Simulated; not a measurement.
Some values are withheld and marked by numbers in brackets.

```json
{"subject": "Monolayer ZrBrN: surface electronic structure", "lattice_ang": [[3.5645, 0.0, 0.0], [0.0, 4.0765, 0.0], [0.0, 0.0, 21.0907]], "atoms": [["Br", 0.5, 0.5, 0.6401], ["Zr", 0.0, 0.5, 0.5418], ["N", 0.0, 0.0, 0.5135], ["N", 0.5, 0.5, 0.4865], ["Zr", 0.5, 0.0, 0.4582], ["Br", 0.0, 0.0, 0.3599]], "method": "DFT, PBEsol, plane-wave PAW, default files, scalar-relativistic", "program": "unnamed code", "settings_of_one_run": "cutoff 420 eV, 8×6×1 k-mesh, Fermi-Dirac occupations, smearing width 0.02 eV, photon energies (21.2, 100, 600, 1486.7, 5414.7) eV, gaussian fwhm 0.3 eV, lorentzian fwhm at zero 0.1 eV, lorentzian slope 0.08 eV per eV, sample temperature 300 K, light linear, analyser angle 54.7 deg from the beam (unpolarised) or the polarisation (linear), emission gaussian fwhm 0.2 eV, emission angle 75 deg from the normal, DOS method Gaussian, spectral half width 0.15 eV, supercell matrix ([1, 0, 0], [0, 1, 0], [0, 0, 1]), primitive lattice ([3.564507, 0.0, 0.0], [0.0, 4.076493, 0.0], [0.0, 0.0, 21.0907]) Å, paw", "cost": "4 runs, 86 s in all on 2 threads of Arm Neoverse V1, shared host (the runs of this entry)", "notes": "The program’s warnings: gradients without spin orbit and xc potential rough in thin density. At 1486.7 eV the valence spectrum has its highest listed peaks within 13 eV at 1.6 eV (Br 4p), 2.6 eV (Br 4p) and 3.3 eV (Br 4p), and the deeper Zr 4p line at 26.3 eV is higher still (without the spin–orbit splitting that a measurement shows). The affinity uses the Kohn–Sham gap, which is too small, so the true affinity is lower and the true ionisation potential usually higher.", "results": {"ionisation_potential": "[1]", "electron_affinity_kohn_sham": "4.56 eV"}}
```

Q: Give the missing entries.

[1] ionisation potential (ZrBrN): 6.35 eV. The valence top of monolayer ZrBrN lies 6.35 eV below the vacuum and the lowest empty level 4.56 eV.

[Logs are printed without paths, hosts, clocks, repeated set-up lines and the standing remarks that a program may print on its own settings, such as how far it seeks lower states.]

[Hosts, paths, dates, database ids (printed as entryN), source tags and the programs' standing remarks are cut or masked in the printed files.]

[Maps of the electrostatic potential energy from the program leave out the sawtooth potential of an applied field or a dipole correction, so their vacuum need not be flat; work functions include it.]
